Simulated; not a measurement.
# VCl2O: the spin model worked by hand

The couplings of VCl2O come from one DFT run. What ordering temperature do they give in mean field, and can the program's values be reproduced by hand?

Main program and level: unnamed code; PBEsol with U = 4.16 eV on V d; plane-wave spin-polarised DFT, collinear, default PAW files, exchange couplings from one run's states.

In doubt: couplings from runs with rigid moments are approximate, which bears on exchange couplings and what follows from them.

### Step 1. Set-up

The structure is orthorhombic, space group Imm2 (No. 44). Conventional cell: a = 3.503 Å, b = 13.173 Å, c = 3.740 Å, α = 90.00°, β = 90.00°, γ = 90.00°. V has 2 O at 1.69 to 2.05 Å and 4 Cl at 2.42 Å nearest. Cl has 2 V at 2.42 Å nearest. Nearest to O lie 2 V at 1.69 to 2.05 Å. Farther neighbours and most contacts between anions are not listed.

Coordinates:

```cif
data_structure
_symmetry_space_group_name_H-M 'Imm2'
_symmetry_Int_Tables_number 44
_cell_length_a 3.5031
_cell_length_b 13.1728
_cell_length_c 3.7396
_cell_angle_alpha 90.000
_cell_angle_beta 90.000
_cell_angle_gamma 90.000
_cell_volume 172.56
loop_
_atom_site_label
_atom_site_type_symbol
_atom_site_symmetry_multiplicity
_atom_site_Wyckoff_symbol
_atom_site_fract_x
_atom_site_fract_y
_atom_site_fract_z
_atom_site_occupancy
V1 V 2 a 0.00000 0.00000 0.93800 1
Cl1 Cl 4 d 0.00000 0.37437 0.49545 1
O1 O 2 a 0.00000 0.00000 0.48641 1
```

### Step 2. The couplings

input.yaml reads:

```yaml
crystal:
  lattice:
    - [-1.7515300293, 6.5864091729, 1.8697850539]
    - [1.7515300293, -6.5864091729, 1.8697850539]
    - [1.7515300293, 6.5864091729, -1.8697850539]
  atoms:
    - { symbol: V, position: [0.93799675, 0.93799675, 0.0], spin: 0.9 }
    - { symbol: Cl, position: [0.86982775, 0.495453, 0.37437475] }
    - { symbol: Cl, position: [0.12107825, 0.495453, 0.62562525] }
    - { symbol: O, position: [0.486412, 0.486412, 0.0] }
magnetization:
  spin_polarized: true
kpoints:
  mp_grid: { grid: [10, 10, 10] }
  band_path:
    path:
      - [0.0, 0.0, 0.0]
      - [0.5, -0.5, 0.5]
      - [0.2676798172, -0.2676798172, 0.7323201828]
      - [-0.2676798172, 0.2676798172, 0.2676798172]
      - [0.0, 0.0, 0.0]
      - [0.2701477226, 0.2701477226, -0.2701477226]
      - [0.7298522774, -0.2701477226, 0.2701477226]
    npoints: 11
hamiltonian:
  xc: pbesol
  hubbard:
    sites: [{ species: V, l: d, u_eff: 4.16, starting_ns: occupation_matrices }]
scf:
  occupations: { method: fermi_dirac, width: 0.02 }
  lower_state_search: "off"
output:
  write_bands: true
  eigenstates:
    nscf_kmesh: { grid: [10, 10, 10] }
    top_band: c25
    exchange_couplings: { magnetic: [{ species: V }] }
checkpoint:
  read: ground.run
```

Started as:

```sh
dft run input.yaml --threads 2 --pin off --max-ram 5120MiB --backend cpu --events-out ev --progress --plain --runs-dir out
```

Numbers of over 12 decimals in the logs are rounded to 6 here.

What it wrote:

```text
Warning: checkpoint.read: basis.fft_grid_basis: the saved state records [[1, 1, 0], [0, 1, 0], [0, 1, 1]]; without it this run's FFT boxes would lie on [[1, 1, 0], [0, 1, 1], [0, 0, 1]]; this run lays them on the saved basis, on which the saved density and orbitals are stored
[...]
k-point 0 ↑: bands = [... 13 lower, 1.2674, 1.6269, 1.7315, 2.0049, 3.9183, 4.2847, 5.3273, 5.5769, ... 1 higher]
  k-point 1 ↑: bands = [... 13 lower, 1.2889, 1.5972, 1.7675, 1.9871, 3.9295, 4.2567, 5.3805, 5.5039, ... 1 higher]
  k-point 2 ↑: bands = [... 13 lower, 1.3135, 1.5185, 1.8034, 1.9232, 4.0061, 4.1819, 5.3936, 5.4581, ... 1 higher]
  k-point 170 ↓: bands = [... 13 lower, 1.5771, 1.6056, 1.8408, 5.1555, 5.4298, 5.7092, 6.3328, 6.5561, ... 1 higher]
Occupation matrices written to <dir>
[key lines of the parts left out:]
SCF converged after 14 iterations
Magnetization: 1.0000 μB (17.0000 up, 16.0000 down)
Free energy (F): -5568.111743 eV
Fermi energy:    2.988934 eV
```

Wall time 20 min (2 threads of Arm Neoverse V1, shared host); peak memory 1.8 GiB.

This run about the ferromagnetic state, at constrained moments, gave the couplings below. The convention is E = −Σ J_ij e_i·e_j over ordered pairs of unit vectors, so every pair counts twice and J > 0 favours parallel moments. The V atoms that carry the moments see the same couplings, so one of them stands for all; s is +1 for neighbours whose moment is parallel in this state and −1 for opposed ones.

| distance (Å) | neighbours z | s | J (meV) |
| --- | --- | --- | --- |
| 3.50 | 2 | +1 | 1.13 |
| 3.74 | 2 | +1 | 1.28 |
| 5.12 | 4 | +1 | 0.24 |
| 7.01 | 2 | +1 | -0.17 |
| 7.07 | 8 | +1 | 0.00257 |

Shells beyond 7.07 Å are left out: from this cut on the running sum stays, over the next shells, within 2.5 % of the sum out to 11.6 Å, so closeness to the program's value is partly built in; the exercise shows the formula.

### Step 3. Mean-field temperature

Replace the neighbours of one spin by their thermal mean, ⟨e_j⟩ = s_j m ẑ. Since each pair enters the energy twice, the spin feels E = −h e_z with h = 2 J₀ m and J₀ = Σ z s J. A classical unit vector in this field has m = L(h/k_BT), and the Langevin function starts as L(x) ≈ x/3. A solution with m ≠ 0 first appears where 2 J₀/(3 k_BT) = 1.

| distance (Å) | z × s × J | term (meV) | running J₀ (meV) | 2 J₀/3k_B (K) |
| --- | --- | --- | --- | --- |
| 3.50 | 2 × (+1) × (1.13) | 2.26 | 2.26 | 17.5 |
| 3.74 | 2 × (+1) × (1.28) | 2.56 | 4.82 | 37.3 |
| 5.12 | 4 × (+1) × (0.24) | 0.96 | 5.78 | 44.7 |
| 7.01 | 2 × (+1) × (-0.17) | -0.34 | 5.44 | 42.1 |
| 7.07 | 8 × (+1) × (0.00257) | 0.0206 | 5.46 | 42.2 |

With k_B = 0.08617 meV/K: T = 2 × 5.461 / (3 × 0.08617) = 42.2 K. The program, summing all shells, gives 43.3 K.

### Step 4. A magnon energy

A small precession e_i ∝ exp(iq·R_i) about the ferromagnet obeys ħω(q) = (2g/μ)[J(0) − J(q)], without damping, with g = 2, μ = 1.001 the moment in Bohr magnetons that a rotation carries, and J(q) = Σ J cos(q·R). At the point Λ0, q = (0.270, 0.270, -0.270) in fractions of the reciprocal vectors:

| distance (Å) | z | Σ cos(q·R) | (z − Σ cos) × J (meV) |
| --- | --- | --- | --- |
| 3.50 | 2 | 2.00 | 0 |
| 3.74 | 2 | -1.94 | 5.04 |
| 5.12 | 4 | -3.87 | 1.89 |
| 7.01 | 2 | 2.00 | 0 |
| 7.07 | 8 | -1.01 | 0.0231 |

The sum is 6.95 meV, so ħω = 4 × 6.951 / 1.001 = 27.8 meV. The program's branch has 27.9 meV there.

### Step 5. A check against total energies

The energy of a collinear order is −Σ z s J a spin, with the signs s of that order. Summed by program over every pair out to 11.6 Å, against the free energies of self-consistent runs at a smearing of 0.02 eV (meV a magnetic atom, above «ferro +»; q in fractions of the reciprocal vectors of the smallest cell):

| typed order | from the couplings | self-consistent | largest moment (μB) |
| --- | --- | --- | --- |
| antiferro q=(0,0,1/2) +− | 6.55 | 5.62 | 0.83 |
| antiferro q=(0,1/2,1/2) +− | 7.08 | 6.79 | 0.83 |
| antiferro q=(0,1/2,0) +− | 9.76 | 8.50 | 0.81 |

### Step 6. What came out

| Property | Result |
| --- | --- |
| J₀ from the table | 5.46 meV |
| mean-field temperature by hand | 42.2 K |
| mean-field temperature of the program | 43.3 K |
| magnon at Λ0, by hand and by the program | 27.8 and 27.9 meV |

The table gives J₀ = 5.46 meV and a mean-field temperature of 42.2 K, 2.4 % from the program's value. Summed by distance, the neighbours at 3.74 Å support the order most, with 2.56 meV. The negative terms, 1 of 5, work against the order and lower J₀ by 0.34 meV together. The couplings miss the energies of the other orders by up to 17 %; leaving out the last 1 Å of pairs moves the sums by under 0.01 meV. Mean field leaves out fluctuations and overshoots; the program gave no Tyablikov temperature for this state.

Caveats: In sibling runs with other settings (the kind of rotation and the Hubbard U; 1 of 2 at rigid moments) this order has 16.9 K in mean field; it is not, or not firmly, in 1 (U = 0). This exercise is set only for crystals whose listed pairs give the program's mean-field value within 4 %, so that agreement is no test of the method. Temperatures are for classical spins of fixed length. The cell is a computed entry of a database, at its computed volume; whether it is the phase that this substance takes at low temperature was not checked, so the results belong to this structure alone. Left out of this account: 3 Monte Carlo runs that failed a check (kept pairs that miss the full mean field or do not join the spins in all directions, a cold end out of equilibrium, or a doubtful anisotropy). The program's own search for lower states was off in the run that this rests on.

[Logs and program files are shortened in this print: banners, set-up blocks, solver, clock and traceback lines can be left out without a mark of their own.]

[Logs are printed without paths, hosts, clocks, repeated set-up lines and the standing remarks that a program may print on its own settings, such as how far it seeks lower states.]

[Hosts, paths, dates, database ids (printed as entryN), source tags and the programs' standing remarks are cut or masked in the printed files.]

[Where a cell is said to come from a database of computed structures, the database is the Materials Project.]
